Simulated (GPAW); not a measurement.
# Ge K-edge XANES of Ge (P6_3/mmc)

Aim: the near-edge shape at the Ge K edge of Ge (P6_3/mmc), and what the core hole does to it.

Program: GPAW 26.7.0. Level of theory: X-ray absorption from dipole matrix elements to empty bands, plane-wave PAW LDA. Results are calculated unless marked as measured.

Report form: the programs' logs are mostly left out.

This is not the structure that Ge takes at ambient pressure and room temperature (diamond type); it is a model or a phase of other conditions.

## Step 1: Starting point

It takes space group P6_3/mmc (No. 194, hexagonal). The conventional cell has a = 3.998 Å, b = 3.998 Å, c = 6.599 Å, α = 90.00°, β = 90.00°, γ = 120.00°. Nearest to Ge lie 4 Ge at 2.45 to 2.47 Å.

Coordinates:

```cif
data_structure
_symmetry_space_group_name_H-M 'P 1'
_symmetry_Int_Tables_number 1
_cell_length_a 3.9976
_cell_length_b 3.9976
_cell_length_c 6.5994
_cell_angle_alpha 90.000
_cell_angle_beta 90.000
_cell_angle_gamma 120.000
_cell_volume 91.33
loop_
_atom_site_label
_atom_site_type_symbol
_atom_site_fract_x
_atom_site_fract_y
_atom_site_fract_z
_atom_site_occupancy
Ge1 Ge 0.33333 0.66667 0.93710 1
Ge2 Ge 0.66667 0.33333 0.43710 1
Ge3 Ge 0.33333 0.66667 0.56290 1
Ge4 Ge 0.66667 0.33333 0.06290 1
```

## Step 2: The field without a hole

A plain self-consistent run shows whether there is a gap, which decides the set-up of the core-hole run.

Contents of scf.py:

```python
import numpy as np
from ase import Atoms
from ase.parallel import parprint, paropen
from gpaw import GPAW, PW, FermiDirac, Mixer, MixerDif, setup_paths
from gpaw.test import gen
setup_paths.insert(0, '.')
gen('Ge', name='nch1s', xcname='LDA', corehole=(1, 0, 0), write_xml=True)
from gpaw.mpi import world
world.barrier()

atoms = Atoms('Ge4',
    cell=[[3.99758584, 0, 0],
     [-1.99879292, 3.46201089, 0],
     [0, 0, 6.59937795]],
    scaled_positions=[[0.33333333, 0.66666667, 0.93709875],
     [0.66666667, 0.33333333, 0.43709875],
     [0.33333333, 0.66666667, 0.56290125],
     [0.66666667, 0.33333333, 0.06290125]],
    pbc=True)
atoms.calc = calc = GPAW(legacy_gpaw=True, mode=PW(430), xc='LDA', setups={0: 'nch1s'},
    kpts={'size': (7, 7, 4), 'gamma': True}, occupations=FermiDirac(0.05),
    charge=0, mixer=Mixer(0.1, 5, 50), maxiter=150,
    convergence={'density': 0.0001}, txt='scf.txt')
energy = atoms.get_potential_energy() + calc.get_reference_energy()
ef = calc.get_fermi_level()
out = dict(energy=energy, fermi=ef, forces=atoms.get_forces().tolist())
parprint(f'all-electron energy {energy:.4f} eV, Fermi level {ef:.4f} eV')
ev = np.array([[calc.get_eigenvalues(k, s) for k in range(len(calc.get_ibz_k_points()))] for s in range(calc.get_number_of_spins())])
out['homo'], out['lumo'], out['counts'] = ev[ev < ef].max(), ev[ev > ef].min(), sorted(set((ev < ef).sum((0, 2)).tolist()))
out['filled'] = (ev[:, 0] < ef).sum(1).tolist()
import json
with paropen('out.json', 'w') as f:
    json.dump(out, f)
```

The run is started by

```console
$ OMP_NUM_THREADS=1 mpirun -n 4 gpaw python scf.py
```

The job ended after 5.8 s (4 MPI ranks of Arm Neoverse V2, shared host; peak memory 0.17 GiB).

The mesh shows a gap of only 0.17 eV, so the system is treated as a metal and the core electron is put at the Fermi level (neutral cell).

## Step 3: Spectrum without a core hole, Ge atom 1

Without a hole the spectrum is the empty density of states of the right symmetry on the absorber, weighted by matrix elements. It needs only the small cell and serves as the baseline. The data set with a hole of occupation 0 only carries the core orbital.

The absorber has 3 Ge at 2.45 Å and 1 Ge at 2.47 Å (tetrahedral, site symmetry 3m).

Contents of xas.py:

```python
import numpy as np
from ase import Atoms
from ase.parallel import parprint, paropen
from gpaw import GPAW, PW, FermiDirac, Mixer, MixerDif, setup_paths
from gpaw.test import gen
setup_paths.insert(0, '.')
gen('Ge', name='nch1s', xcname='LDA', corehole=(1, 0, 0), write_xml=True)
from gpaw.mpi import world
world.barrier()

atoms = Atoms('Ge4',
    cell=[[3.99758584, 0, 0],
     [-1.99879292, 3.46201089, 0],
     [0, 0, 6.59937795]],
    scaled_positions=[[0.33333333, 0.66666667, 0.93709875],
     [0.66666667, 0.33333333, 0.43709875],
     [0.33333333, 0.66666667, 0.56290125],
     [0.66666667, 0.33333333, 0.06290125]],
    pbc=True)
atoms.calc = calc = GPAW(legacy_gpaw=True, mode=PW(430), xc='LDA', setups={0: 'nch1s'},
    kpts={'size': (10, 10, 5), 'gamma': True}, occupations=FermiDirac(0.1),
    charge=0, mixer=Mixer(0.1, 5, 50), maxiter=150,
    convergence={'density': 0.0001}, txt='scf.txt')
energy = atoms.get_potential_energy() + calc.get_reference_energy()
ef = calc.get_fermi_level()
out = dict(energy=energy, fermi=ef, forces=atoms.get_forces().tolist())
parprint(f'all-electron energy {energy:.4f} eV, Fermi level {ef:.4f} eV')
ev = np.array([[calc.get_eigenvalues(k, s) for k in range(len(calc.get_ibz_k_points()))] for s in range(calc.get_number_of_spins())])
out['homo'], out['lumo'], out['counts'] = ev[ev < ef].max(), ev[ev > ef].min(), sorted(set((ev < ef).sum((0, 2)).tolist()))
out['filled'] = (ev[:, 0] < ef).sum(1).tolist()

from ase.units import Ha
from gpaw.xas import dipole_matrix_elements
nb = int(calc.get_number_of_electrons() / 2) + 57
top, nb = nb, nb + 8 + nb // 12
nscf = calc.fixed_density(kpts={'size': (7, 7, 4), 'gamma': True}, nbands=nb,
    convergence={'bands': top, 'eigenstates': 1e-5}, maxiter=60, txt='nscf.txt')
cell = atoms.cell.array
ops = [cell.T @ U.T @ np.linalg.inv(cell.T) for U in nscf.wfs.kd.symmetry.op_scc]
E = np.arange(-25, 34, 0.1)
fwhm = np.interp(E, [4, 25], [1.96, 3.5])
Y, X, zero, highest = 0, 0, 1e9, 1e9
for spin in range(nscf.get_number_of_spins()):
    wfs = nscf.wfs
    A = dipole_matrix_elements(wfs.setups[0])
    eps = np.zeros((wfs.kd.nibzkpts, nb))
    d = np.zeros((3, A.shape[1], wfs.kd.nibzkpts, nb), complex)
    for kpt in wfs.kpt_u:
        if kpt.s == spin and 0 in kpt.P_ani:
            eps[kpt.k] = kpt.eps_n * Ha
            d[:, :, kpt.k] = (kpt.weight * wfs.nspins / 2) ** 0.5 * np.inner(A, kpt.P_ani[0])
    world.sum(eps)
    world.sum(d)
    T = np.einsum('amkn,bmkn->abkn', d, d.conj()).real
    T = sum(np.einsum('ai,ijkn,bj->abkn', R, T, R) for R in ops) / len(ops)
    empty = eps > ef
    zero, highest = min(zero, eps[empty].min()), min(highest, eps[:, top - 1].min())
    lines = [(eps, T, empty)] if spin == 0 else lines + [(eps, T, empty)]
for eps, T, empty in lines:
    f = np.einsum('aakn->akn', T).reshape(3, -1)
    x = eps.ravel() - zero
    w = np.interp(x, E, fwhm) / 2.35482
    g = np.exp(-0.5 * ((E[:, None] - x) / w) ** 2) / (w * (2 * np.pi) ** 0.5)
    Y = Y + (f * empty.ravel()) @ g.T
    X = X + (f * ~empty.ravel()) @ g.T
out.update(E=E.round(2).tolist(), xas=Y.tolist(), xes=X.tolist(), zero=zero, valid=highest - zero, nk=len(eps), nb=nb)
for i in range(0, len(E), 10):
    parprint(f'{E[i]:7.2f}', *(f'{v:10.3e}' for v in Y[:, i]))
import json
with paropen('out.json', 'w') as f:
    json.dump(out, f)
```

The run is started by

```console
$ OMP_NUM_THREADS=1 mpirun -n 4 gpaw python xas.py
```

Elapsed: 17 s, on 4 MPI ranks; peak memory 0.22 GiB.

The Ge K spectrum, Ge atom 1, no core hole (energy from the lowest empty level; intensity scaled to a mean of 1 over the first 20 eV; polarised curves are means over the symmetry-equivalent atoms):

```
E (eV)  isotropic  ε ⊥ c  ε ∥ c
  -2.0       0.00   0.00   0.00
  -1.5       0.01   0.01   0.01
  -1.0       0.03   0.03   0.03
  -0.5       0.08   0.08   0.09
   0.0       0.18   0.18   0.19
   0.5       0.34   0.33   0.36
   1.0       0.53   0.52   0.54
   1.5       0.71   0.71   0.73
   2.0       0.89   0.88   0.91
   2.5       1.06   1.04   1.10
   3.0       1.21   1.17   1.28
   3.5       1.31   1.27   1.38
   4.0       1.35   1.33   1.39
   4.5       1.34   1.35   1.34
   5.0       1.31   1.33   1.27
   5.5       1.26   1.29   1.21
   6.0       1.22   1.25   1.17
   6.5       1.20   1.22   1.17
   7.0       1.19   1.19   1.18
   7.5       1.18   1.18   1.19
   8.0       1.20   1.20   1.19
   8.5       1.24   1.26   1.20
   9.0       1.28   1.31   1.23
   9.5       1.28   1.29   1.25
  10.0       1.23   1.21   1.27
  10.5       1.17   1.11   1.29
  11.0       1.12   1.03   1.30
  11.5       1.11   1.02   1.29
  12.0       1.11   1.05   1.23
  12.5       1.10   1.10   1.10
  13.0       1.05   1.10   0.94
  13.5       0.95   1.03   0.80
  14.0       0.84   0.92   0.70
  14.5       0.75   0.80   0.66
  15.0       0.70   0.72   0.66
  15.5       0.70   0.70   0.69
  16.0       0.72   0.71   0.74
  16.5       0.77   0.76   0.77
  17.0       0.81   0.81   0.79
  17.5       0.83   0.84   0.80
  18.0       0.83   0.84   0.81
  18.5       0.82   0.82   0.81
  19.0       0.80   0.79   0.81
  19.5       0.79   0.78   0.82
  20.0       0.80   0.78   0.83
  20.5       0.81   0.81   0.83
  21.0       0.83   0.83   0.84
  21.5       0.84   0.85   0.84
  22.0       0.85   0.85   0.84
  22.5       0.84   0.84   0.84
  23.0       0.83   0.82   0.84
  23.5       0.82   0.81   0.84
  24.0       0.82   0.80   0.85
  24.5       0.83   0.81   0.86
  25.0       0.85   0.84   0.88
  25.5       0.89   0.89   0.89
  26.0       0.92   0.93   0.89
  26.5       0.94   0.97   0.88
  27.0       0.95   0.98   0.87
  27.5       0.93   0.97   0.85
  28.0       0.90   0.94   0.83
  28.5       0.86   0.89   0.81
  29.0       0.82   0.84   0.78
  29.5       0.78   0.79   0.75
  30.0       0.74   0.75   0.73
  30.5       0.72   0.72   0.71
  31.0       0.70   0.70   0.71
```

Main maxima below 30 eV (height): 4.2 eV (1.35), 9.2 eV (1.29), 17.8 eV (0.83), 21.8 eV (0.85) and 26.8 eV (0.95). A K edge sees empty p states on the absorber.

The same matrix elements for filled bands give the Ge K emission of Ge atom 1 (ground-state approximation; energy from the lowest empty level, largest value 1):

```
E (eV)  emission
-24.00      0.00
-23.25      0.00
-22.50      0.00
-21.75      0.00
-21.00      0.00
-20.25      0.00
-19.50      0.00
-18.75      0.00
-18.00      0.00
-17.25      0.00
-16.50      0.00
-15.75      0.00
-15.00      0.00
-14.25      0.00
-13.50      0.00
-12.75      0.01
-12.00      0.02
-11.25      0.03
-10.50      0.04
 -9.75      0.05
 -9.00      0.07
 -8.25      0.10
 -7.50      0.13
 -6.75      0.12
 -6.00      0.13
 -5.25      0.22
 -4.50      0.41
 -3.75      0.67
 -3.00      0.92
 -2.25      0.99
 -1.50      0.78
 -0.75      0.43
  0.00      0.16
  0.75      0.04
  1.50      0.01
  2.25      0.00
  3.00      0.00
```

Emission maxima: -2.4 eV (1.00).

## Step 4: Supercell without a hole, the energy reference

The photon energy needs a difference of total energies, so the cell and mesh of the coming hole run are first run without a hole.

scf.py, as its differences from that of step 2:

```diff
@@ -10,13 +10,21 @@
 
-atoms = Atoms('Ge4',
-    cell=[[3.99758584, 0, 0],
-     [-1.99879292, 3.46201089, 0],
-     [0, 0, 6.59937795]],
-    scaled_positions=[[0.33333333, 0.66666667, 0.93709875],
-     [0.66666667, 0.33333333, 0.43709875],
-     [0.33333333, 0.66666667, 0.56290125],
-     [0.66666667, 0.33333333, 0.06290125]],
+atoms = Atoms('Ge12',
+    cell=[[5.99637876, 3.46201089, 0],
+     [5.99637876, -3.46201089, 0],
+     [-3.99758584, 0, -6.59937795]],
+    scaled_positions=[[0.02096708, 0.35430042, 0.06290125],
+     [0.35430042, 0.68763375, 0.06290125],
+     [0.68763375, 0.02096708, 0.06290125],
+     [0.18763375, 0.85430042, 0.56290125],
+     [0.52096708, 0.18763375, 0.56290125],
+     [0.85430042, 0.52096708, 0.56290125],
+     [0.14569958, 0.47903292, 0.43709875],
+     [0.47903292, 0.81236625, 0.43709875],
+     [0.81236625, 0.14569958, 0.43709875],
+     [0.31236625, 0.97903292, 0.93709875],
+     [0.64569958, 0.31236625, 0.93709875],
+     [0.97903292, 0.64569958, 0.93709875]],
     pbc=True)
 atoms.calc = calc = GPAW(legacy_gpaw=True, mode=PW(430), xc='LDA', setups={0: 'nch1s'},
-    kpts={'size': (7, 7, 4), 'gamma': True}, occupations=FermiDirac(0.05),
+    kpts={'size': (4, 4, 4), 'gamma': True}, occupations=FermiDirac(0.1),
     charge=0, mixer=Mixer(0.1, 5, 50), maxiter=150,
```

The run is started by

```console
$ OMP_NUM_THREADS=1 mpirun -n 4 gpaw python scf.py
```

Elapsed: 40 s, on 4 MPI ranks; peak memory 0.29 GiB.

Reference energy: -684275.884 eV with the cores included.

## Step 5: Spectrum with XCH, Ge atom 1

The holes are 6.9 Å apart. In GPAW the data set carries the hole's charge, so charge=0 means a charged cell and charge=-1 a neutral one. The excited electron is kept in the cell, where it fills the lowest empty states and screens the hole. After the field has converged, empty bands are computed with the density fixed and the dipole matrix elements are summed.

xas.py, as its differences from that of step 3:

```diff
@@ -6,3 +6,3 @@
 setup_paths.insert(0, '.')
-gen('Ge', name='nch1s', xcname='LDA', corehole=(1, 0, 0), write_xml=True)
+gen('Ge', name='fch1s', xcname='LDA', corehole=(1, 0, 1), write_xml=True)
 from gpaw.mpi import world
@@ -10,14 +10,22 @@
 
-atoms = Atoms('Ge4',
-    cell=[[3.99758584, 0, 0],
-     [-1.99879292, 3.46201089, 0],
-     [0, 0, 6.59937795]],
-    scaled_positions=[[0.33333333, 0.66666667, 0.93709875],
-     [0.66666667, 0.33333333, 0.43709875],
-     [0.33333333, 0.66666667, 0.56290125],
-     [0.66666667, 0.33333333, 0.06290125]],
+atoms = Atoms('Ge12',
+    cell=[[5.99637876, 3.46201089, 0],
+     [5.99637876, -3.46201089, 0],
+     [-3.99758584, 0, -6.59937795]],
+    scaled_positions=[[0.02096708, 0.35430042, 0.06290125],
+     [0.35430042, 0.68763375, 0.06290125],
+     [0.68763375, 0.02096708, 0.06290125],
+     [0.18763375, 0.85430042, 0.56290125],
+     [0.52096708, 0.18763375, 0.56290125],
+     [0.85430042, 0.52096708, 0.56290125],
+     [0.14569958, 0.47903292, 0.43709875],
+     [0.47903292, 0.81236625, 0.43709875],
+     [0.81236625, 0.14569958, 0.43709875],
+     [0.31236625, 0.97903292, 0.93709875],
+     [0.64569958, 0.31236625, 0.93709875],
+     [0.97903292, 0.64569958, 0.93709875]],
     pbc=True)
-atoms.calc = calc = GPAW(legacy_gpaw=True, mode=PW(430), xc='LDA', setups={0: 'nch1s'},
-    kpts={'size': (10, 10, 5), 'gamma': True}, occupations=FermiDirac(0.1),
-    charge=0, mixer=Mixer(0.1, 5, 50), maxiter=150,
+atoms.calc = calc = GPAW(legacy_gpaw=True, mode=PW(430), xc='LDA', setups={0: 'fch1s'},
+    kpts={'size': (4, 4, 4), 'gamma': True}, occupations=FermiDirac(0.1),
+    charge=-1, mixer=Mixer(0.1, 5, 50), maxiter=150,
     convergence={'density': 0.0001}, txt='scf.txt')
@@ -33,5 +41,5 @@
 from gpaw.xas import dipole_matrix_elements
-nb = int(calc.get_number_of_electrons() / 2) + 57
+nb = int(calc.get_number_of_electrons() / 2) + 165
 top, nb = nb, nb + 8 + nb // 12
-nscf = calc.fixed_density(kpts={'size': (7, 7, 4), 'gamma': True}, nbands=nb,
+nscf = calc.fixed_density(kpts={'size': (4, 4, 4), 'gamma': True}, nbands=nb,
     convergence={'bands': top, 'eigenstates': 1e-5}, maxiter=60, txt='nscf.txt')
@@ -39,3 +47,3 @@
 ops = [cell.T @ U.T @ np.linalg.inv(cell.T) for U in nscf.wfs.kd.symmetry.op_scc]
-E = np.arange(-25, 34, 0.1)
+E = np.arange(-6, 34, 0.1)
 fwhm = np.interp(E, [4, 25], [1.96, 3.5])
```

The run is started by

```console
$ OMP_NUM_THREADS=1 mpirun -n 4 gpaw python xas.py
```

Run time: 6.1 min. Hardware: 4 MPI ranks; peak memory 0.59 GiB.

The Ge K spectrum, Ge atom 1, excited-electron core hole (neutral cell) (energy from the lowest empty level; intensity scaled to a mean of 1 over the first 20 eV; polarised curves are means over the symmetry-equivalent atoms):

```
E (eV)  isotropic  ε ⊥ c  ε ∥ c
 -2.00       0.01   0.01   0.01
 -1.25       0.08   0.08   0.09
 -0.50       0.35   0.33   0.39
  0.25       0.81   0.78   0.86
  1.00       1.19   1.16   1.26
  1.75       1.44   1.40   1.52
  2.50       1.59   1.57   1.64
  3.25       1.54   1.57   1.50
  4.00       1.35   1.39   1.29
  4.75       1.19   1.20   1.17
  5.50       1.13   1.14   1.10
  6.25       1.15   1.17   1.11
  7.00       1.18   1.18   1.17
  7.75       1.16   1.15   1.17
  8.50       1.11   1.10   1.13
  9.25       1.05   1.01   1.12
 10.00       1.00   0.93   1.13
 10.75       0.97   0.92   1.07
 11.50       0.93   0.94   0.91
 12.25       0.83   0.89   0.72
 13.00       0.71   0.77   0.59
 13.75       0.64   0.68   0.57
 14.50       0.64   0.65   0.61
 15.25       0.67   0.68   0.67
 16.00       0.72   0.71   0.73
 16.75       0.75   0.74   0.77
 17.50       0.76   0.76   0.77
 18.25       0.77   0.77   0.77
 19.00       0.78   0.78   0.78
 19.75       0.79   0.78   0.79
 20.50       0.79   0.78   0.80
 21.25       0.78   0.77   0.80
 22.00       0.78   0.77   0.80
 22.75       0.79   0.78   0.80
 23.50       0.81   0.81   0.82
 24.25       0.84   0.84   0.84
 25.00       0.86   0.87   0.84
 25.75       0.86   0.89   0.81
 26.50       0.85   0.88   0.78
 27.25       0.81   0.85   0.75
 28.00       0.77   0.79   0.74
 28.75       0.72   0.72   0.72
 29.50       0.67   0.66   0.70
```

Main maxima below 29 eV (height): 2.8 eV (1.60), 7.0 eV (1.18) and 25.6 eV (0.87). 

## Step 6: Spectrum with FCH, Ge atom 1

The holes are 6.9 Å apart. In GPAW the data set carries the hole's charge, so charge=0 means a charged cell and charge=-1 a neutral one. The excited electron is left out and a uniform background balances the charge. After the field has converged, empty bands are computed with the density fixed and the dipole matrix elements are summed.

Changed against the first core-hole run: core hole to FCH.

xas.py, as its differences from that of step 5:

```diff
@@ -29,3 +29,3 @@
     kpts={'size': (4, 4, 4), 'gamma': True}, occupations=FermiDirac(0.1),
-    charge=-1, mixer=Mixer(0.1, 5, 50), maxiter=150,
+    charge=0, mixer=Mixer(0.1, 5, 50), maxiter=150,
     convergence={'density': 0.0001}, txt='scf.txt')
```

Wall time 6.1 min (4 MPI ranks); peak memory 0.59 GiB; 24 min of CPU time.

```
E (eV)  first run  this run
  -2.0       0.01      0.00
  -1.0       0.14      0.05
   0.0       0.65      0.36
   1.0       1.19      0.96
   2.0       1.51      1.36
   3.0       1.59      1.60
   4.0       1.35      1.54
   5.0       1.16      1.26
   6.0       1.14      1.12
   7.0       1.18      1.14
   8.0       1.14      1.17
   9.0       1.07      1.12
  10.0       1.00      1.04
  11.0       0.96      0.98
  12.0       0.87      0.94
  13.0       0.71      0.82
  14.0       0.63      0.67
  15.0       0.66      0.63
  16.0       0.72      0.68
  17.0       0.76      0.73
  18.0       0.77      0.76
  19.0       0.78      0.77
  20.0       0.79      0.78
  21.0       0.78      0.79
  22.0       0.78      0.78
  23.0       0.79      0.78
  24.0       0.83      0.80
  25.0       0.86      0.84
  26.0       0.86      0.87
  27.0       0.83      0.86
  28.0       0.77      0.81
  29.0       0.70      0.74
  30.0       0.65      0.68
```

The scaled spectrum changes by 9 % r.m.s. The highest intensity below 24 eV goes from 2.8 eV (1.60) to 3.4 eV (1.63).

The photon energy of the zero moves by -0.31 eV.

## Step 7: With and without the hole

Both curves are counted from their own zero, so only the shift of weight within the empty states shows.

```
E (eV)  no hole   XCH
  -2.0     0.00  0.01
  -1.0     0.03  0.14
   0.0     0.18  0.65
   1.0     0.53  1.19
   2.0     0.89  1.51
   3.0     1.21  1.59
   4.0     1.35  1.35
   5.0     1.31  1.16
   6.0     1.22  1.14
   7.0     1.19  1.18
   8.0     1.20  1.14
   9.0     1.28  1.07
  10.0     1.23  1.00
  11.0     1.12  0.96
  12.0     1.11  0.87
  13.0     1.05  0.71
  14.0     0.84  0.63
  15.0     0.70  0.66
  16.0     0.72  0.72
  17.0     0.81  0.76
  18.0     0.83  0.77
  19.0     0.80  0.78
  20.0     0.80  0.79
  21.0     0.83  0.78
  22.0     0.85  0.78
  23.0     0.83  0.79
  24.0     0.82  0.83
  25.0     0.85  0.86
  26.0     0.92  0.86
  27.0     0.95  0.83
  28.0     0.90  0.77
  29.0     0.82  0.70
  30.0     0.74  0.65
```

With each curve scaled to its own mean, the area from −2 to 6 eV with the hole is 8.2 against 6.1, and the centre of weight from −1 to 20 eV moves by -1.0 eV: the hole pulls the absorber's empty states down.

## Step 8: What came out

```yaml
absorber_and_edge: Ge K, atom 1 of the ground-state input (counted from 1)
surroundings: 3 Ge at 2.45 Å and 1 Ge at 2.47 Å (tetrahedral, site symmetry 3m)
highest_intensity_below_24_ev: 2.8 eV above the zero, height 1.60
```

The Ge K edge of atom 1, with 3 Ge at 2.45 Å and 1 Ge at 2.47 Å (tetrahedral, site symmetry 3m), has its highest intensity of the first 24 eV at 2.8 eV above the zero, 1.6 times the mean level of the first 20 eV (Gaussian full width 1.96 eV up to 4 eV, rising linearly to 3.5 eV at 25 eV). With each curve scaled to its own mean, the area from −2 to 6 eV with the hole is 8.2 against 6.1, and the centre of weight from −1 to 20 eV moves by -1.0 eV: the hole pulls the absorber's empty states down. Changing the core hole to FCH alters the shape by 9 % r.m.s., a modest effect on the whole. The script folds with a Gaussian, whereas the core hole's own line is a Lorentzian, so the onset is too steep and the first peak too high. The unit cell's mesh shows no gap over 0.35 eV. That is right for a metallic compound; for a small-gap or correlated insulator it would be the fault of the functional or of the assumed magnetic order, and the hole would be screened too well. The structure is a computed Materials Project entry and may be a hypothetical form.

[Logs are printed without paths, hosts, clocks, repeated set-up lines and the standing remarks that a program may print on its own settings, such as how far it seeks lower states.]

[Hosts, paths, dates, database ids (printed as entryN), source tags and the programs' standing remarks are cut or masked in the printed files.]

[Lists of maxima count a maximum above −3 eV only where it reaches 4 % of the highest in the window and stands out from its surroundings by 2 % of it (1.5 % where it reaches 55 %); shoulders and weaker maxima are passed over, and of the rest the first, up to two pre-edge ones and the few strongest are named.]
